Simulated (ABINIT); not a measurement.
# RbBr (Pm-3m): G0W0 in ABINIT against the plane-wave cutoff

How does the gap of RbBr (Pm-3m) converge in the plane-wave cutoff?

Calculated with ABINIT 10.8.3; LDA and many-body steps on it, plane waves.

### Step 1. Set-up

Symmetry: Pm-3m, No. 221, cubic system. The conventional cell has a = 4.126 Å, b = 4.126 Å, c = 4.126 Å, α = 90.00°, β = 90.00°, γ = 90.00°. Rb has 8 Br at 3.57 Å nearest. Nearest to Br lie 8 Rb at 3.57 Å. Farther neighbours and most contacts between anions are not listed.

The cell and positions are those that the Materials Project relaxed with its own functionals (PBE, PBE+U or r2SCAN), kept fixed. This is not the form that RbBr usually takes at ambient conditions.

### Step 2. Empty states on the mesh, 4×4×4 mesh, 130 bands

This step: ABINIT 10.8.3; DFT, LDA, plane waves, norm-conserving pseudopotentials.

The sums over transitions need many empty states on a uniform mesh; this step solves for them.

File run.abi:

```
acell 3*1.0 Angstrom
rprim 
  4.126077300000 0.000000000000 0.000000000000
  0.000000000000 4.126077300000 0.000000000000
  0.000000000000 0.000000000000 4.126077300000
ntypat 2
znucl 37 35
natom 2
typat 1 2
xred 
  0.000000000000 0.000000000000 0.000000000000
  0.500000000000 0.500000000000 0.500000000000
pp_dirpath "pseudos"
pseudos "Rb.upf, Br.upf"
ecut 18
ngkpt 4 4 4
nshiftk 1
shiftk 0 0 0
kptopt 1
chksymbreak 0
irdden 1
istwfk *1
nband 130
prtvol 0
optdriver 6
gwr_task "HDIAGO"
paral_kgb 0
occopt 1
indata_prefix "in"
outdata_prefix "out"
tmpdata_prefix "tmp"
```

Run with:

```sh
$ OMP_NUM_THREADS=1 mpirun -n 4 abinit run.abi > log
```

Numbers of over 12 decimals in the logs are rounded to 6 here.

Log:

```text
.Version 10.8.3 of ABINIT. v10.8.2 released Aug 2026.

 Symmetries : space group Pm -3 m (#221); Bravais cP (primitive cubic)
[... echo of the input left out ...]
== DATASET  1 ==================================================================
-   mpi_nproc: 4, omp_nthreads: 1 (-1 if OMP is not activated)

--- !DatasetInfo
iteration_state: {dtset: 1, }
dimensions: {natom: 2, nkpt: 10, mband: 130, nsppol: 1, nspinor: 1, nspden: 1, mpw: 1750, }
cutoff_energies: {ecut:  18.0, pawecutdg:  -1.0, }
[...]
Indirect band gap semiconductor
 Fundamental gap:     3.673 (eV)
   VBM:    -0.062 (eV) at k: [ 5.0000E-01,  5.0000E-01,  0.0000E+00]
   CBM:     3.611 (eV) at k: [ 0.0000E+00,  0.0000E+00,  0.0000E+00]
 Direct gap:         3.832 (eV) at k: [ 0.0000E+00,  0.0000E+00,  0.0000E+00]

== END DATASET(S) ==============================================================
================================================================================

 -outvars: echo values of variables after computation  --------
           etotal      0.0000000000E+00
            nband         130
             nkpt          10
          spgroup         221
 [... the other variables as echoed above ...]

 Calculation completed.
```

Wall time 15 s (4 MPI ranks of Arm Neoverse V2, shared host); peak memory 0.91 GiB.

This step gave:

```
gap                                                           : 3.673 eV
k of the valence top                                          : 0.5, 0.5, 0
k of the conduction bottom                                    : 0, 0, 0
least direct gap                                              : 3.832 eV
k points computed                                             : 10
lowest point of the top converged band, above the valence top : 72.8662 eV
```

On this mesh the gap is 3.673 eV.

The density comes from a self-consistent run that is not shown.

### Step 3. Empty states on the mesh, 4×4×4 mesh, 44 bands

Changes to run.abi since step 2:

```diff
@@ -14,3 +14,3 @@
 pseudos "Rb.upf, Br.upf"
-ecut 18
+ecut 11
 ngkpt 4 4 4
@@ -22,3 +22,3 @@
 istwfk *1
-nband 130
+nband 44
 prtvol 0
```

Log:

```text
[banner, memory and clock lines left out]
.Version 10.8.3 of ABINIT. v10.8.2 released Aug 2026.

 Symmetries : space group Pm -3 m (#221); Bravais cP (primitive cubic)
[... echo of the input left out ...]
== DATASET  1 ==================================================================
-   mpi_nproc: 4, omp_nthreads: 1 (-1 if OMP is not activated)

--- !DatasetInfo
iteration_state: {dtset: 1, }
dimensions: {natom: 2, nkpt: 10, mband: 44, nsppol: 1, nspinor: 1, nspden: 1, mpw: 840, }
cutoff_energies: {ecut:  11.0, pawecutdg:  -1.0, }
[...]
Integrated=    1.6000E+01

 === KS gaps after direct diagonalization ===
 Indirect band gap semiconductor
 Fundamental gap:     3.781 (eV)
   VBM:    -0.038 (eV) at k: [ 5.0000E-01,  5.0000E-01,  0.0000E+00]
   CBM:     3.743 (eV) at k: [ 0.0000E+00,  0.0000E+00,  0.0000E+00]
 Direct gap:         3.927 (eV) at k: [ 0.0000E+00,  0.0000E+00,  0.0000E+00]

== END DATASET(S) ==============================================================

 -outvars: echo values of variables after computation  --------
           etotal      0.0000000000E+00
            nband          44
             nkpt          10
          spgroup         221
 [... the other variables as echoed above ...]

 Calculation completed.
```

The job ended after 3.6 s (4 MPI ranks; peak memory 0.27 GiB).

This step gave:

```
gap                                                           : 3.781 eV
k of the valence top                                          : 0.5, 0.5, 0
k of the conduction bottom                                    : 0, 0, 0
least direct gap                                              : 3.927 eV
k points computed                                             : 10
lowest point of the top converged band, above the valence top : 26.41 eV
```

On this mesh the gap is 3.781 eV.

### Step 4. Empty states on the mesh, 4×4×4 mesh, 44 bands

Changes to run.abi since step 3:

```diff
@@ -14,3 +14,3 @@
 pseudos "Rb.upf, Br.upf"
-ecut 11
+ecut 14
 ngkpt 4 4 4
```

Log:

```text
[banner, memory and clock lines left out]
.Version 10.8.3 of ABINIT. v10.8.2 released Aug 2026.

 Symmetries : space group Pm -3 m (#221); Bravais cP (primitive cubic)
[... echo of the input left out ...]
== DATASET  1 ==================================================================
-   mpi_nproc: 4, omp_nthreads: 1 (-1 if OMP is not activated)

--- !DatasetInfo
iteration_state: {dtset: 1, }
dimensions: {natom: 2, nkpt: 10, mband: 44, nsppol: 1, nspinor: 1, nspden: 1, mpw: 1213, }
cutoff_energies: {ecut:  14.0, pawecutdg:  -1.0, }
[...]
Integrated=    1.6000E+01

 === KS gaps after direct diagonalization ===
 Indirect band gap semiconductor
 Fundamental gap:     3.680 (eV)
   VBM:    -0.056 (eV) at k: [ 5.0000E-01,  5.0000E-01,  0.0000E+00]
   CBM:     3.624 (eV) at k: [ 0.0000E+00,  0.0000E+00,  0.0000E+00]
 Direct gap:         3.839 (eV) at k: [ 0.0000E+00,  0.0000E+00,  0.0000E+00]

== END DATASET(S) ==============================================================

 -outvars: echo values of variables after computation  --------
           etotal      0.0000000000E+00
            nband          44
             nkpt          10
          spgroup         221
 [... the other variables as echoed above ...]

 Calculation completed.
```

Elapsed: 6.7 s, on 4 MPI ranks; peak memory 0.53 GiB; 27 s of CPU time.

This step gave:

| Quantity | Value |
| --- | --- |
| gap | 3.680 eV |
| k of the valence top | 0.5, 0.5, 0 |
| k of the conduction bottom | 0, 0, 0 |
| least direct gap | 3.839 eV |
| k points computed | 10 |
| lowest point of the top converged band, above the valence top | 26.41 eV |

On this mesh the gap is 3.680 eV.

### Step 5. Empty states on the mesh, 4×4×4 mesh, 40 bands

Changes to run.abi since step 4:

```diff
@@ -14,3 +14,3 @@
 pseudos "Rb.upf, Br.upf"
-ecut 14
+ecut 22
 ngkpt 4 4 4
@@ -20,10 +20,10 @@
 chksymbreak 0
+iscf -2
 irdden 1
 istwfk *1
-nband 44
+nband 40
+nbdbuf 4
+tolwfr 1e-09
+nstep 60
 prtvol 0
-optdriver 6
-gwr_task "HDIAGO"
-paral_kgb 0
-occopt 1
 indata_prefix "in"
```

Log:

```text
.Version 10.8.3 of ABINIT. v10.8.2 released Aug 2026.

 Symmetries : space group Pm -3 m (#221); Bravais cP (primitive cubic)
[... echo of the input left out ...]
== DATASET  1 ==================================================================
-   mpi_nproc: 4, omp_nthreads: 1 (-1 if OMP is not activated)

--- !DatasetInfo
iteration_state: {dtset: 1, }
dimensions: {natom: 2, nkpt: 10, mband: 40, nsppol: 1, nspinor: 1, nspden: 1, mpw: 2360, }
cutoff_energies: {ecut:  22.0, pawecutdg:  -1.0, }
[...]
0.60892    0.72505    0.79239    0.87116    0.87116    0.94951    0.94951    0.94951
   1.05219    1.05219    1.12450    1.13390    1.13390    1.13390    1.20025    1.20025
 prteigrs : prtvol=0 or 1, do not print more k-points.

== END DATASET(S) ==============================================================
================================================================================

 -outvars: echo values of variables after computation  --------
            nband          40
             nkpt          10
          spgroup         221
 [... the other variables as echoed above ...]

 Calculation completed.
```

Wall time 6.7 s (4 MPI ranks); peak memory 0.25 GiB.

Numbers from this step:

```
gap                                                           : 3.674 eV
k of the valence top                                          : 0.5, 0.5, 0
k of the conduction bottom                                    : 0, 0, 0
least direct gap                                              : 3.832 eV
k points computed                                             : 10
lowest point of the top converged band, above the valence top : 26.40 eV
```

On this mesh the gap is 3.674 eV.

### Step 6. Screening, 4×4×4 mesh, 36 bands, screening to 106.1 eV

The RPA dielectric matrix is built and inverted for each q.

This step: RPA screening on LDA, plane waves, norm-conserving pseudopotentials.

Changes to run.abi since step 5:

```diff
@@ -14,3 +14,3 @@
 pseudos "Rb.upf, Br.upf"
-ecut 22
+ecut 11
 ngkpt 4 4 4
@@ -20,10 +20,11 @@
 chksymbreak 0
-iscf -2
-irdden 1
 istwfk *1
-nband 40
-nbdbuf 4
-tolwfr 1e-09
-nstep 60
-prtvol 0
+occopt 1
+irdwfk 1
+optdriver 3
+nband 36
+ecuteps 3.9
+inclvkb 2
+awtr 1
+symchi 1
 indata_prefix "in"
```

Log:

```text
.Version 10.8.3 of ABINIT. v10.8.2 released Aug 2026.

 Symmetries : space group Pm -3 m (#221); Bravais cP (primitive cubic)
[... echo of the input left out ...]
== DATASET  1 ==================================================================
-   mpi_nproc: 4, omp_nthreads: 1 (-1 if OMP is not activated)

--- !DatasetInfo
iteration_state: {dtset: 1, }
dimensions: {natom: 2, nkpt: 10, mband: 36, nsppol: 1, nspinor: 1, nspden: 1, mpw: 840, }
cutoff_energies: {ecut:  11.0, pawecutdg:  -1.0, }
electrons: {nelect:   1.60000000E+01, charge:   0.00000000E+00, occopt:   1.00000000E+00, tsmear:   1.00000000E-02, }

 SCREENING: Calculation of the susceptibility and dielectric matrices

 Based on a program developped by R.W. Godby, V. Olevano, G. Onida, and L. Reining.
 Incorporated in ABINIT by V. Olevano, G.-M. Rignanese, and M. Torrent.
.Using double precision arithmetic ; gwpc =  8

[... cell and pseudopotentials left out ...]
--------------------------------------------------------------------------------

 ==== K-mesh for the wavefunctions ====
 Number of points in the irreducible wedge :    10
[... list of points left out ...]
 Together with 48 symmetry operations and time-reversal symmetry
 yields    64 points in the full Brillouin Zone.

 ==== Q-mesh for the screening function ====
 Number of points in the irreducible wedge :    10
[... list of points left out ...]
 Together with 48 symmetry operations and time-reversal symmetry
 yields    64 points in the full Brillouin Zone.

 setmesh: FFT mesh size selected  =    20x   20x   20
          total number of points  =         8000

 vcoul_init : cutoff-mode = AUXILIARY_FUNCTION
 q-points for optical limit:   1
     1)      0.000010    0.000020    0.000030

- screening: taking advantage of time-reversal symmetry
- Maximum band index for partially occupied states nbvw = 8
- Remaining bands to be divided among processors   nbcw = 28
- Number of bands treated by each node ~7

 Number of electrons calculated from density =   16.0000; Expected =   16.0000
 average of density, n =  0.033753
 r_s =    1.9196
 omega_plasma =   17.7219 [eV]

 calculating chi0 at frequencies [eV] :
  1    0.000000E+00    0.000000E+00
  2    0.000000E+00    1.772194E+01

--------------------------------------------------------------------------------
  q-point number  1        q = ( 0.000000, 0.000000, 0.000000) [r.l.u.]
--------------------------------------------------------------------------------
[... chi0 elements left out ...]
 For q-point:  0.000010 0.000020 0.000030
  dielectric constant =   2.8465
  dielectric constant without local fields =   3.3793

  Average fulfillment of the sum rule on Im[epsilon] for q-point    1 :     54.07  [%]
[... wings left out ...]
  q-point number  2        q = ( 0.250000, 0.000000, 0.000000) [r.l.u.]
--------------------------------------------------------------------------------
[... chi0 elements left out ...]
  Average fulfillment of the sum rule on Im[epsilon] for q-point    2 :     80.59  [%]

 [... 8 further q-points ...]
```

Run time: 4 s. Hardware: 4 MPI ranks; peak memory 0.33 GiB.

This step gave:

| Property | Result |
| --- | --- |
| ε∞ with local fields, on this mesh, along the program's q direction | 2.846 |
| the same without local fields | 3.379 |
| plasma frequency | 17.72 eV |
| plane waves in the screening matrix | 179 |

Local fields lower ε∞ by 16 %. On a Γ-centred mesh this coarse the value itself is usually too large, while a short band sum pulls it down.

### Step 7. 11 Ha

This step: G0W0 on LDA, plane waves, norm-conserving pseudopotentials.

Changes to run.abi since step 6:

```diff
@@ -23,8 +23,17 @@
 irdwfk 1
-optdriver 3
+optdriver 4
 nband 36
+gwcalctyp 0
+ecutsigx 11
+symsigma 1
+nkptgw 2
+kptgw 
+  0.5000000000 0.5000000000 0.0000000000
+  0.0000000000 0.0000000000 0.0000000000
+bdgw 
+  6 10
+  6 11
 ecuteps 3.9
-inclvkb 2
-awtr 1
-symchi 1
+irdscr 1
+ppmodel 1
 indata_prefix "in"
```

Log:

```text
.Version 10.8.3 of ABINIT. v10.8.2 released Aug 2026.

 Symmetries : space group Pm -3 m (#221); Bravais cP (primitive cubic)
[... echo of the input left out ...]
== DATASET  1 ==================================================================
-   mpi_nproc: 4, omp_nthreads: 1 (-1 if OMP is not activated)

--- !DatasetInfo
iteration_state: {dtset: 1, }
dimensions: {natom: 2, nkpt: 10, mband: 36, nsppol: 1, nspinor: 1, nspden: 1, mpw: 840, }
cutoff_energies: {ecut:  11.0, pawecutdg:  -1.0, }
electrons: {nelect:   1.60000000E+01, charge:   0.00000000E+00, occopt:   1.00000000E+00, tsmear:   1.00000000E-02, }

 SIGMA: Calculation of the GW corrections

 Based on a program developped by R.W. Godby, V. Olevano, G. Onida, and L. Reining.
 Incorporated in ABINIT by V. Olevano, G.-M. Rignanese, and M. Torrent.
.Using double precision arithmetic ; gwpc =  8

[... cell and pseudopotentials left out ...]
--------------------------------------------------------------------------------

 ==== K-mesh for the wavefunctions ====
 Number of points in the irreducible wedge :    10
[... list of points left out ...]
 Together with 48 symmetry operations and time-reversal symmetry
 yields    64 points in the full Brillouin Zone.

 ==== Q-mesh for screening function ====
 Number of points in the irreducible wedge :    10
[... list of points left out ...]
 Together with 48 symmetry operations and time-reversal symmetry
 yields    64 points in the full Brillouin Zone.

 vcoul_init : cutoff-mode = AUXILIARY_FUNCTION
 q-points for optical limit:   1
     1)      0.000010    0.000020    0.000030
 setmesh: FFT mesh size selected  =    24x   24x   24
          total number of points  =        13824

 Number of electrons calculated from density =   16.0000; Expected =   16.0000
 average of density, n =  0.033753
 r_s =    1.9196
 omega_plasma =   17.7219 [eV]

 === KS Band Gaps ===
  >>>> For spin  1
   Minimum direct gap =   3.9271 [eV], located at k-point      :   0.0000  0.0000  0.0000
   Fundamental gap    =   3.7814 [eV], Top of valence bands at :   0.5000  0.5000  0.0000
                                       Bottom of conduction at :   0.0000  0.0000  0.0000
 SIGMA fundamental parameters:
 PLASMON POLE MODEL  1
 number of plane-waves for SigmaX                  799
 number of plane-waves for SigmaC and W            179
 number of plane-waves for wavefunctions           799
 number of bands                                    36
 number of independent spin polarizations            1
 number of spinorial components                      1
 number of k-points in IBZ                          10
 number of q-points in IBZ                          10
 number of symmetry operations                      48
 number of k-points in BZ                           64
 number of q-points in BZ                           64
 number of frequencies for dSigma/dE                 9
 frequency step for dSigma/dE [eV]                0.25
 number of omega for Sigma on real axis              0
 max omega for Sigma on real axis  [eV]           0.00
 zcut for avoiding poles [eV]                     0.10

 EPSILON^-1 parameters (SCR file):
 dimension of the eps^-1 matrix on file            179
 dimension of the eps^-1 matrix used               179
 number of plane-waves for wavefunctions           799
 number of bands                                    36
 number of q-points in IBZ                          10
 number of frequencies                               2
 number of real frequencies                          1
 number of imag frequencies                          1

 matrix elements of self-energy operator (all in [eV])

 Perturbative Calculation

--- !SelfEnergy_ee
iteration_state: {dtset: 1, }
kpoint     : [   0.500,    0.500,    0.000, ]
spin       : 1
KS_gap     :    5.022
QP_gap     :    7.590
Delta_QP_KS:    2.568
data: !SigmaeeData |
     Band     E0 <VxcDFT>   SigX SigC(E0)      Z dSigC/dE  Sig(E)    E-E0       E
        6  -1.120 -11.991 -16.082   2.574   0.807  -0.239 -13.216  -1.225  -2.345
        7  -1.120 -11.991 -16.082   2.574   0.807  -0.239 -13.216  -1.225  -2.345
        8  -0.038 -12.729 -16.525   2.500   0.812  -0.231 -13.782  -1.053  -1.091
        9   4.984  -7.758  -3.273  -2.724   0.861  -0.162  -6.243   1.515   6.498
       10   5.903  -8.407  -3.761  -2.670   0.859  -0.164  -6.710   1.697   7.601

--- !SelfEnergy_ee
iteration_state: {dtset: 1, }
kpoint     : [   0.000,    0.000,    0.000, ]
spin       : 1
KS_gap     :    3.927
QP_gap     :    6.373
Delta_QP_KS:    2.446
data: !SigmaeeData |
     Band     E0 <VxcDFT>   SigX SigC(E0)      Z dSigC/dE  Sig(E)    E-E0       E
        6  -0.184 -12.629 -16.454   2.495   0.812  -0.231 -13.709  -1.081  -1.265
        7  -0.184 -12.629 -16.454   2.495   0.812  -0.231 -13.709  -1.081  -1.265
        8  -0.184 -12.629 -16.454   2.495   0.812  -0.231 -13.709  -1.081  -1.265
        9   3.743  -7.929  -3.587  -2.754   0.860  -0.163  -6.564   1.365   5.108
       10   5.264  -7.816  -3.319  -2.659   0.860  -0.162  -6.234   1.581   6.845
       11   5.264  -7.816  -3.319  -2.659   0.860  -0.162  -6.234   1.581   6.845

== END DATASET(S) ==============================================================
================================================================================

 -outvars: echo values of variables after computation  --------
           etotal      0.0000000000E+00
            nband          36
             nkpt          10
          spgroup         221
 [... the other variables as echoed above ...]

 Calculation completed.
```

Elapsed: 3.6 s, on 4 MPI ranks; peak memory 0.38 GiB.

Numbers from this step:

- G0W0 gap on the points computed: 6.199 eV
- starting gap on the mesh: 3.781 eV
- k of the valence top: 0.5, 0.5, 0
- k of the conduction bottom: 0, 0, 0
- Z at the valence top: 0.812
- Z at the conduction bottom: 0.86
- least direct G0W0 gap on the computed points: 6.373 eV

[end of part 1 of 2]

[Paths, hosts, dates, memory and timing lines, banners, echoed tables and standing remarks are left out of the program output.]

[Logs are printed without paths, hosts, clocks, repeated set-up lines and the standing remarks that a program may print on its own settings, such as how far it seeks lower states.]

[Runs of the session that timed out or met a known fault of the program may be left out.]

[Hosts, paths, dates, database ids (printed as entryN), source tags and the programs' standing remarks are cut or masked in the printed files.]

[G0W0 gaps are taken among the corrected bands and points alone; a level outside them can change the order at an edge.]

[Where the unnamed code stands beside ABINIT at settings called matched, ABINIT's density can come from a denser mesh and the files from another edition; pairs whose starting gaps differed by over 0.03 eV were left out, so agreement reads better than it is.]
